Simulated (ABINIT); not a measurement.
## Te2Mo (P6_3/mmc): a self-consistent loop beyond G0W0, cycle by cycle

How far does self-consistency move the gap of Te2Mo (P6_3/mmc)?

Program: ABINIT 10.8.3. Level of theory: PBE and many-body steps on it, plane waves. Results are calculated unless marked as measured.

**What was measured.**

- Gap 0.96 ± 0.02 eV: smallest (indirect) quasiparticle gap from STS band onsets; scanning tunneling spectroscopy; 77 K; bulk crystal (um-thick flakes cleaved in ultrahigh vacuum) (“Surface transport and band gap structure of exfoliated 2H-MoTe2 crystals”, 2014, arxiv:1407.1219).

- Gap 0.83 ± 0.05 eV: smallest (indirect) gap from electron and hole threshold voltage difference; ionic-liquid gated field-effect transistor; 270 K; film (exfoliated flakes 20-40 nm thick on SiO2/Si) (“Surface transport and band gap structure of exfoliated 2H-MoTe2 crystals”, 2014, arxiv:1407.1219).

- Gap 1.06 eV: direct gap at K (A transition); photoreflectance; 295 K; bulk crystal (commercial Bridgman-grown bulk crystal) (“Photoacoustic and modulated reflectance studies of indirect and direct band gap in van der Waals crystals”, 2017, pmc:5684221).

- Gap 0.94 eV: indirect optical gap from PL (phonon-assisted emission peak); photoluminescence; 300 K; bulk crystal (thick exfoliated flake, about 50 layers or more) (“Direct versus indirect band gap emission and exciton-exciton annihilation in atomically thin molybdenum ditelluride (MoTe2)”, 2016, arxiv:1602.03071).

- Gap 1.03 eV: direct optical gap (A exciton hot luminescence) from PL; photoluminescence; 300 K; bulk crystal (thick exfoliated flake, about 50 layers or more) (“Direct versus indirect band gap emission and exciton-exciton annihilation in atomically thin molybdenum ditelluride (MoTe2)”, 2016, arxiv:1602.03071).

This is a selection; 1 further report is not listed.

Most raw output is cut from this account.

### 1. Set-up

It takes space group P6_3/mmc (No. 194, hexagonal). The conventional cell has a = 3.518 Å, b = 3.518 Å, c = 13.974 Å, α = 90.00°, β = 90.00°, γ = 120.00°. Nearest to Te lie 3 Mo at 2.72 Å. Mo has 6 Te at 2.72 Å nearest. Farther neighbours and most contacts between anions are not listed.

Structure file:

```cif
data_structure
_symmetry_space_group_name_H-M 'P 1'
_symmetry_Int_Tables_number 1
_cell_length_a 3.5182
_cell_length_b 3.5182
_cell_length_c 13.9736
_cell_angle_alpha 90.000
_cell_angle_beta 90.000
_cell_angle_gamma 120.000
_cell_volume 149.79
loop_
_atom_site_label
_atom_site_type_symbol
_atom_site_fract_x
_atom_site_fract_y
_atom_site_fract_z
_atom_site_occupancy
Te1 Te 0.33333 0.66667 0.62100 1
Te2 Te 0.66667 0.33333 0.12100 1
Te3 Te 0.33333 0.66667 0.87900 1
Te4 Te 0.66667 0.33333 0.37900 1
Mo5 Mo 0.33333 0.66667 0.25000 1
Mo6 Mo 0.66667 0.33333 0.75000 1
```

The cell and positions come from the Crystallography Open Database and are kept as given unless a step says otherwise. Spin-orbit coupling is left out unless a step names it.

### 2. Empty states on the mesh, 3×3×1 mesh, 191 bands

This step: ABINIT 10.8.3; DFT, PBE, plane waves, norm-conserving pseudopotentials.

The sums over transitions need many empty states on a uniform mesh; this step solves for them.

run.abi reads:

```
acell 3*1.0 Angstrom
rprim 
  3.518200000003 -0.000000000001 0.000000000000
  -1.759100000001 3.046850575598 0.000000000000
  0.000000000000 0.000000000000 13.973600000000
ntypat 2
znucl 52 42
natom 6
typat 1 1 1 1 2 2
xred 
  0.333333333333 0.666666666667 0.621000000000
  0.666666666667 0.333333333333 0.121000000000
  0.333333333333 0.666666666667 0.879000000000
  0.666666666667 0.333333333333 0.379000000000
  0.333333333333 0.666666666667 0.250000000000
  0.666666666667 0.333333333333 0.750000000000
pp_dirpath "pseudos"
pseudos "Te.upf, Mo.upf"
ecut 39
ngkpt 3 3 1
nshiftk 1
shiftk 0 0 0
kptopt 1
chksymbreak 0
iscf -2
irdden 1
istwfk *1
nband 191
nbdbuf 16
tolwfr 1e-09
nstep 60
prtvol 0
indata_prefix "in"
outdata_prefix "out"
tmpdata_prefix "tmp"
```

On the command line:

```
OMP_NUM_THREADS=1 mpirun -n 3 abinit run.abi > log
```

Run time: 2.3 min. Hardware: 3 MPI ranks of Intel Xeon 6975P-C (Granite Rapids), shared host; peak memory 0.42 GiB.

This step gave:

* gap: 0.9744 eV
* k of the valence top: 0, 0, 0
* k of the conduction bottom: 0.3333, 0.3333, 0
* least direct gap: 1.038 eV
* k points computed: 3
* lowest point of the top converged band, above the valence top: 36.59 eV

On this mesh the gap is 0.974 eV.

The density comes from a self-consistent run that is not shown.

### 3. Screening, 3×3×1 mesh, 175 bands, screening to 108.8 eV

The RPA dielectric matrix is built and inverted for each q.

This step: RPA screening on PBE, plane waves, norm-conserving pseudopotentials.

Changes to run.abi since step 2:

```diff
@@ -24,10 +24,11 @@
 chksymbreak 0
-iscf -2
-irdden 1
 istwfk *1
-nband 191
-nbdbuf 16
-tolwfr 1e-09
-nstep 60
-prtvol 0
+occopt 1
+irdwfk 1
+optdriver 3
+nband 175
+ecuteps 4
+inclvkb 2
+awtr 1
+symchi 1
 indata_prefix "in"
```

On the command line:

```
OMP_NUM_THREADS=1 mpirun -n 4 abinit run.abi > log
```

Wall time 2.4 min (4 MPI ranks); peak memory 2.1 GiB; 9.7 min of CPU time.

This step gave:

```
ε∞ with local fields, on this mesh, along the program's q direction : 20.53
the same without local fields                                       : 23.12
plasma frequency                                                    : 33.79 eV
plane waves in the screening matrix                                 : 341
```

Local fields lower ε∞ by 11 %. On a Γ-centred mesh this coarse the value itself is usually too large, while a short band sum pulls it down.

### 4. G0W0

The self-energy is evaluated for the states that the input lists, and the levels follow from it, in one-shot runs by the linearised quasiparticle equation.

This step: G0W0 on PBE, plane waves, norm-conserving pseudopotentials.

Changes to run.abi since step 3:

```diff
@@ -27,8 +27,17 @@
 irdwfk 1
-optdriver 3
+optdriver 4
 nband 175
+gwcalctyp 0
+ecutsigx 39
+symsigma 1
+nkptgw 2
+kptgw 
+  0.0000000000 0.0000000000 0.0000000000
+  0.3333333333 0.3333333333 0.0000000000
+bdgw 
+  61 64
+  61 64
 ecuteps 4
-inclvkb 2
-awtr 1
-symchi 1
+irdscr 1
+ppmodel 1
 indata_prefix "in"
```

Wall time 12 s (4 MPI ranks); peak memory 1.4 GiB.

Numbers from this step:

```yaml
g0w0_gap_on_the_points_computed: 1.438 eV
starting_gap_on_the_mesh: 0.9744 eV
k_of_the_valence_top: 0, 0, 0
k_of_the_conduction_bottom: 0.3333, 0.3333, 0
z_at_the_valence_top: 0.781
z_at_the_conduction_bottom: 0.773
least_direct_g0w0_gap_on_the_computed_points: 1.477 eV
```

The gap on the mesh goes from 0.97 eV to 1.44 eV, a correction of +0.46 eV.

### 5. QSGW, cycle 1

This step: QSGW on PBE, plane waves, norm-conserving pseudopotentials.

Changes to run.abi since step 4:

```diff
@@ -29,12 +29,14 @@
 nband 175
-gwcalctyp 0
+gwcalctyp 28
 ecutsigx 39
-symsigma 1
-nkptgw 2
+symsigma 0
+nkptgw 3
 kptgw 
   0.0000000000 0.0000000000 0.0000000000
+  0.3333333333 0.0000000000 0.0000000000
   0.3333333333 0.3333333333 0.0000000000
 bdgw 
-  61 64
-  61 64
+  49 68
+  49 68
+  49 68
 ecuteps 4
@@ -42,2 +44,3 @@
 ppmodel 1
+rhoqpmix 0.3
 indata_prefix "in"
```

Wall time 81 s (4 MPI ranks); peak memory 2.2 GiB; 5.4 min of CPU time.

Numbers from this step:

```yaml
quasiparticle_gap_on_the_points_computed: 1.389 eV
gap_of_the_density_functional_on_the_mesh: 0.9744 eV
k_of_the_valence_top: 0, 0, 0
k_of_the_conduction_bottom: 0.3333, 0.3333, 0
z_at_the_valence_top: 1
z_at_the_conduction_bottom: 1
least_direct_quasiparticle_gap_on_the_computed_points: 1.426 eV
```

Against G0W0 in ABINIT (3×3×1 mesh, 175 bands, screening to 108.8 eV, Godby-Needs plasmon pole), the gap moves by −0.049 eV.

### 6. Screening, 3×3×1 mesh, 175 bands, screening to 108.8 eV

This step: RPA screening on PBE, plane waves, norm-conserving pseudopotentials.

Changes to run.abi since step 5:

```diff
@@ -27,20 +27,13 @@
 irdwfk 1
-optdriver 4
+optdriver 3
 nband 175
+ecuteps 4
+inclvkb 2
+awtr 1
+symchi 1
 gwcalctyp 28
-ecutsigx 39
-symsigma 0
-nkptgw 3
-kptgw 
-  0.0000000000 0.0000000000 0.0000000000
-  0.3333333333 0.0000000000 0.0000000000
-  0.3333333333 0.3333333333 0.0000000000
-bdgw 
-  49 68
-  49 68
-  49 68
-ecuteps 4
-irdscr 1
-ppmodel 1
-rhoqpmix 0.3
+mbpt_sciss 0.472 eV
+nqptdm 1
+qptdm 
+  0 0 0
 indata_prefix "in"
```

It took 2 min on 4 MPI ranks; peak memory 2.1 GiB.

Numbers from this step:

```yaml
eps_infinity_with_local_fields_on_this_mesh_along_the_program_s_q_direction: 16.99
the_same_without_local_fields: 18.71
plasma_frequency: 33.79 eV
plane_waves_in_the_screening_matrix: 341
```

This screening uses the functional's bands under a rigid shift, the mean opening of the cycle before.

### 7. Screening, 3×3×1 mesh, 175 bands, screening to 108.8 eV

This step: RPA screening on PBE from quasiparticle energies and orbitals, plane waves, norm-conserving pseudopotentials.

Changes to run.abi since step 6:

```diff
@@ -33,7 +33,8 @@
 symchi 1
+irdqps 1
 gwcalctyp 28
-mbpt_sciss 0.472 eV
-nqptdm 1
+nqptdm 2
 qptdm 
-  0 0 0
+  0.3333333333 0.0000000000 0.0000000000
+  0.3333333333 0.3333333333 0.0000000000
 indata_prefix "in"
```

mrgscr.stdin reads:

```
2
merged
q0_SCR
out_SCR
1
```

On the command line:

```
OMP_NUM_THREADS=1 mpirun -n 4 abinit run.abi > log; mrgscr < mrgscr.stdin
```

Elapsed: 26 s, on 4 MPI ranks; peak memory 1.6 GiB.

Numbers from this step:

```yaml
plasma_frequency: 33.79 eV
plane_waves_in_the_screening_matrix: 341
```

This screening reads the quasiparticle levels of the cycle before.

### 8. QSGW, cycle 2

The corrected levels of the last cycle go back in.

This step: QSGW on PBE, plane waves, norm-conserving pseudopotentials.

Changes to run.abi since step 7:

```diff
@@ -27,14 +27,21 @@
 irdwfk 1
-optdriver 3
+optdriver 4
 nband 175
-ecuteps 4
-inclvkb 2
-awtr 1
-symchi 1
-irdqps 1
 gwcalctyp 28
-nqptdm 2
-qptdm 
+ecutsigx 39
+symsigma 0
+nkptgw 3
+kptgw 
+  0.0000000000 0.0000000000 0.0000000000
   0.3333333333 0.0000000000 0.0000000000
   0.3333333333 0.3333333333 0.0000000000
+bdgw 
+  49 68
+  49 68
+  49 68
+ecuteps 4
+irdscr 1
+ppmodel 1
+irdqps 1
+rhoqpmix 0.3
 indata_prefix "in"
```

On the command line:

```
OMP_NUM_THREADS=1 mpirun -n 4 abinit run.abi > log
```

Wall time 80 s (4 MPI ranks); peak memory 2.2 GiB.

This step gave:

| Property | Result |
| --- | --- |
| quasiparticle gap on the points computed | 1.235 eV |
| gap of the density functional on the mesh | 0.9744 eV |
| k of the valence top | 0, 0, 0 |
| k of the conduction bottom | 0.3333, 0.3333, 0 |
| least direct quasiparticle gap on the computed points | 1.5 eV |

Against the cycle before, the gap moves by −0.154 eV.

### 9. Screening, 3×3×1 mesh, 175 bands, screening to 108.8 eV

This step: RPA screening on PBE, plane waves, norm-conserving pseudopotentials.

Changes to run.abi since step 8:

```diff
@@ -27,21 +27,13 @@
 irdwfk 1
-optdriver 4
+optdriver 3
 nband 175
+ecuteps 4
+inclvkb 2
+awtr 1
+symchi 1
 gwcalctyp 28
-ecutsigx 39
-symsigma 0
-nkptgw 3
-kptgw 
-  0.0000000000 0.0000000000 0.0000000000
-  0.3333333333 0.0000000000 0.0000000000
-  0.3333333333 0.3333333333 0.0000000000
-bdgw 
-  49 68
-  49 68
-  49 68
-ecuteps 4
-irdscr 1
-ppmodel 1
-irdqps 1
-rhoqpmix 0.3
+mbpt_sciss 0.525 eV
+nqptdm 1
+qptdm 
+  0 0 0
 indata_prefix "in"
```

Run time: 2 min. Hardware: 4 MPI ranks; peak memory 2.1 GiB.

Numbers from this step:

```yaml
eps_infinity_with_local_fields_on_this_mesh_along_the_program_s_q_direction: 16.69
the_same_without_local_fields: 18.35
plasma_frequency: 33.79 eV
plane_waves_in_the_screening_matrix: 341
```

This screening uses the functional's bands under a rigid shift, the mean opening of the cycle before.

### 10. Screening, 3×3×1 mesh, 175 bands, screening to 108.8 eV

This step: RPA screening on PBE from quasiparticle energies and orbitals, plane waves, norm-conserving pseudopotentials.

Changes to run.abi since step 9:

```diff
@@ -33,7 +33,8 @@
 symchi 1
+irdqps 1
 gwcalctyp 28
-mbpt_sciss 0.525 eV
-nqptdm 1
+nqptdm 2
 qptdm 
-  0 0 0
+  0.3333333333 0.0000000000 0.0000000000
+  0.3333333333 0.3333333333 0.0000000000
 indata_prefix "in"
```

mrgscr.stdin is that of step 7.

On the command line:

```
OMP_NUM_THREADS=1 mpirun -n 4 abinit run.abi > log; mrgscr < mrgscr.stdin
```

Wall time 27 s (4 MPI ranks); peak memory 1.6 GiB.

This step gave:

| Quantity | Value |
| --- | --- |
| plasma frequency | 33.79 eV |
| plane waves in the screening matrix | 341 |

This screening reads the quasiparticle levels of the cycle before.

### 11. QSGW, cycle 3

This step: QSGW on PBE, plane waves, norm-conserving pseudopotentials.

Changes to run.abi since step 10:

```diff
@@ -27,14 +27,21 @@
 irdwfk 1
-optdriver 3
+optdriver 4
 nband 175
-ecuteps 4
-inclvkb 2
-awtr 1
-symchi 1
-irdqps 1
 gwcalctyp 28
-nqptdm 2
-qptdm 
+ecutsigx 39
+symsigma 0
+nkptgw 3
+kptgw 
+  0.0000000000 0.0000000000 0.0000000000
   0.3333333333 0.0000000000 0.0000000000
   0.3333333333 0.3333333333 0.0000000000
+bdgw 
+  49 68
+  49 68
+  49 68
+ecuteps 4
+irdscr 1
+ppmodel 1
+irdqps 1
+rhoqpmix 0.3
 indata_prefix "in"
```

On the command line:

```
OMP_NUM_THREADS=1 mpirun -n 4 abinit run.abi > log
```

Run time: 81 s. Hardware: 4 MPI ranks; peak memory 2.2 GiB; 5.4 min of CPU time.

Numbers from this step:

```yaml
quasiparticle_gap_on_the_points_computed: 1.325 eV
gap_of_the_density_functional_on_the_mesh: 0.9744 eV
k_of_the_valence_top: 0, 0, 0
k_of_the_conduction_bottom: 0.3333, 0.3333, 0
least_direct_quasiparticle_gap_on_the_computed_points: 1.533 eV
```

Against the cycle before, the gap moves by +0.090 eV.

### 12. Screening, 3×3×1 mesh, 175 bands, screening to 108.8 eV

This step: RPA screening on PBE, plane waves, norm-conserving pseudopotentials.

Changes to run.abi since step 11:

```diff
@@ -27,21 +27,13 @@
 irdwfk 1
-optdriver 4
+optdriver 3
 nband 175
+ecuteps 4
+inclvkb 2
+awtr 1
+symchi 1
 gwcalctyp 28
-ecutsigx 39
-symsigma 0
-nkptgw 3
-kptgw 
-  0.0000000000 0.0000000000 0.0000000000
-  0.3333333333 0.0000000000 0.0000000000
-  0.3333333333 0.3333333333 0.0000000000
-bdgw 
-  49 68
-  49 68
-  49 68
-ecuteps 4
-irdscr 1
-ppmodel 1
-irdqps 1
-rhoqpmix 0.3
+mbpt_sciss 0.541 eV
+nqptdm 1
+qptdm 
+  0 0 0
 indata_prefix "in"
```

Elapsed: 2 min, on 4 MPI ranks; peak memory 2 GiB.

Numbers from this step:

| Item | Value |
| --- | --- |
| ε∞ with local fields, on this mesh, along the program's q direction | 16.60 |
| the same without local fields | 18.25 |
| plasma frequency | 33.79 eV |
| plane waves in the screening matrix | 341 |

This screening uses the functional's bands under a rigid shift, the mean opening of the cycle before.

### 13. Screening, 3×3×1 mesh, 175 bands, screening to 108.8 eV

This step: RPA screening on PBE from quasiparticle energies and orbitals, plane waves, norm-conserving pseudopotentials.

Changes to run.abi since step 12:

```diff
@@ -33,7 +33,8 @@
 symchi 1
+irdqps 1
 gwcalctyp 28
-mbpt_sciss 0.541 eV
-nqptdm 1
+nqptdm 2
 qptdm 
-  0 0 0
+  0.3333333333 0.0000000000 0.0000000000
+  0.3333333333 0.3333333333 0.0000000000
 indata_prefix "in"
```

mrgscr.stdin is that of step 10.

On the command line:

```
OMP_NUM_THREADS=1 mpirun -n 4 abinit run.abi > log; mrgscr < mrgscr.stdin
```

Wall time 27 s (4 MPI ranks); peak memory 1.6 GiB; 1.8 min of CPU time.

Numbers from this step:

```
plasma frequency                    : 33.79 eV
plane waves in the screening matrix : 341
```

This screening reads the quasiparticle levels of the cycle before.

### 14. QSGW, cycle 4

This step: QSGW on PBE, plane waves, norm-conserving pseudopotentials.

Changes to run.abi since step 13:

```diff
@@ -27,14 +27,21 @@
 irdwfk 1
-optdriver 3
+optdriver 4
 nband 175
-ecuteps 4
-inclvkb 2
-awtr 1
-symchi 1
-irdqps 1
 gwcalctyp 28
-nqptdm 2
-qptdm 
+ecutsigx 39
+symsigma 0
+nkptgw 3
+kptgw 
+  0.0000000000 0.0000000000 0.0000000000
   0.3333333333 0.0000000000 0.0000000000
   0.3333333333 0.3333333333 0.0000000000
+bdgw 
+  49 68
+  49 68
+  49 68
+ecuteps 4
+irdscr 1
+ppmodel 1
+irdqps 1
+rhoqpmix 0.3
 indata_prefix "in"
```

On the command line:

```
OMP_NUM_THREADS=1 mpirun -n 4 abinit run.abi > log
```

Run time: 81 s. Hardware: 4 MPI ranks; peak memory 2.2 GiB; 5.4 min of CPU time.

This step gave:

| Quantity | Value |
| --- | --- |
| quasiparticle gap on the points computed | 1.367 eV |
| gap of the density functional on the mesh | 0.9744 eV |
| k of the valence top | 0, 0, 0 |
| k of the conduction bottom | 0.3333, 0.3333, 0 |
| least direct quasiparticle gap on the computed points | 1.535 eV |

Against the cycle before, the gap moves by +0.042 eV.

### 15. Screening, 3×3×1 mesh, 175 bands, screening to 108.8 eV

This step: RPA screening on PBE, plane waves, norm-conserving pseudopotentials.

Changes to run.abi since step 14:

```diff
@@ -27,21 +27,13 @@
 irdwfk 1
-optdriver 4
+optdriver 3
 nband 175
+ecuteps 4
+inclvkb 2
+awtr 1
+symchi 1
 gwcalctyp 28
-ecutsigx 39
-symsigma 0
-nkptgw 3
-kptgw 
-  0.0000000000 0.0000000000 0.0000000000
-  0.3333333333 0.0000000000 0.0000000000
-  0.3333333333 0.3333333333 0.0000000000
-bdgw 
-  49 68
-  49 68
-  49 68
-ecuteps 4
-irdscr 1
-ppmodel 1
-irdqps 1
-rhoqpmix 0.3
+mbpt_sciss 0.532 eV
+nqptdm 1
+qptdm 
+  0 0 0
 indata_prefix "in"
```

Wall time 2 min (4 MPI ranks); peak memory 2 GiB; 8.2 min of CPU time.

Numbers from this step:

* ε∞ with local fields, on this mesh, along the program's q direction: 16.65
* the same without local fields: 18.30
* plasma frequency: 33.79 eV
* plane waves in the screening matrix: 341

This screening uses the functional's bands under a rigid shift, the mean opening of the cycle before.

### 16. Screening, 3×3×1 mesh, 175 bands, screening to 108.8 eV

This step: RPA screening on PBE from quasiparticle energies and orbitals, plane waves, norm-conserving pseudopotentials.

Changes to run.abi since step 15:

```diff
@@ -33,7 +33,8 @@
 symchi 1
+irdqps 1
 gwcalctyp 28
-mbpt_sciss 0.532 eV
-nqptdm 1
+nqptdm 2
 qptdm 
-  0 0 0
+  0.3333333333 0.0000000000 0.0000000000
+  0.3333333333 0.3333333333 0.0000000000
 indata_prefix "in"
```

mrgscr.stdin is that of step 13.

On the command line:

```
OMP_NUM_THREADS=1 mpirun -n 4 abinit run.abi > log; mrgscr < mrgscr.stdin
```

It took 27 s on 4 MPI ranks; peak memory 1.6 GiB.

This step gave:

```yaml
plasma_frequency: 33.79 eV
plane_waves_in_the_screening_matrix: 341
```

This screening reads the quasiparticle levels of the cycle before.

(Continued in part 2 of 2.)

[Paths, hosts, dates, memory and timing lines, banners, echoed tables and standing remarks are left out of the program output.]

[Logs are printed without paths, hosts, clocks, repeated set-up lines and the standing remarks that a program may print on its own settings, such as how far it seeks lower states.]

[Runs of the session that timed out or met a known fault of the program may be left out.]

[Hosts, paths, dates, database ids (printed as entryN), source tags and the programs' standing remarks are cut or masked in the printed files.]

[G0W0 gaps are taken among the corrected bands and points alone; a level outside them can change the order at an edge.]

[Where the unnamed code stands beside ABINIT at settings called matched, ABINIT's density can come from a denser mesh and the files from another edition; pairs whose starting gaps differed by over 0.03 eV were left out, so agreement reads better than it is.]
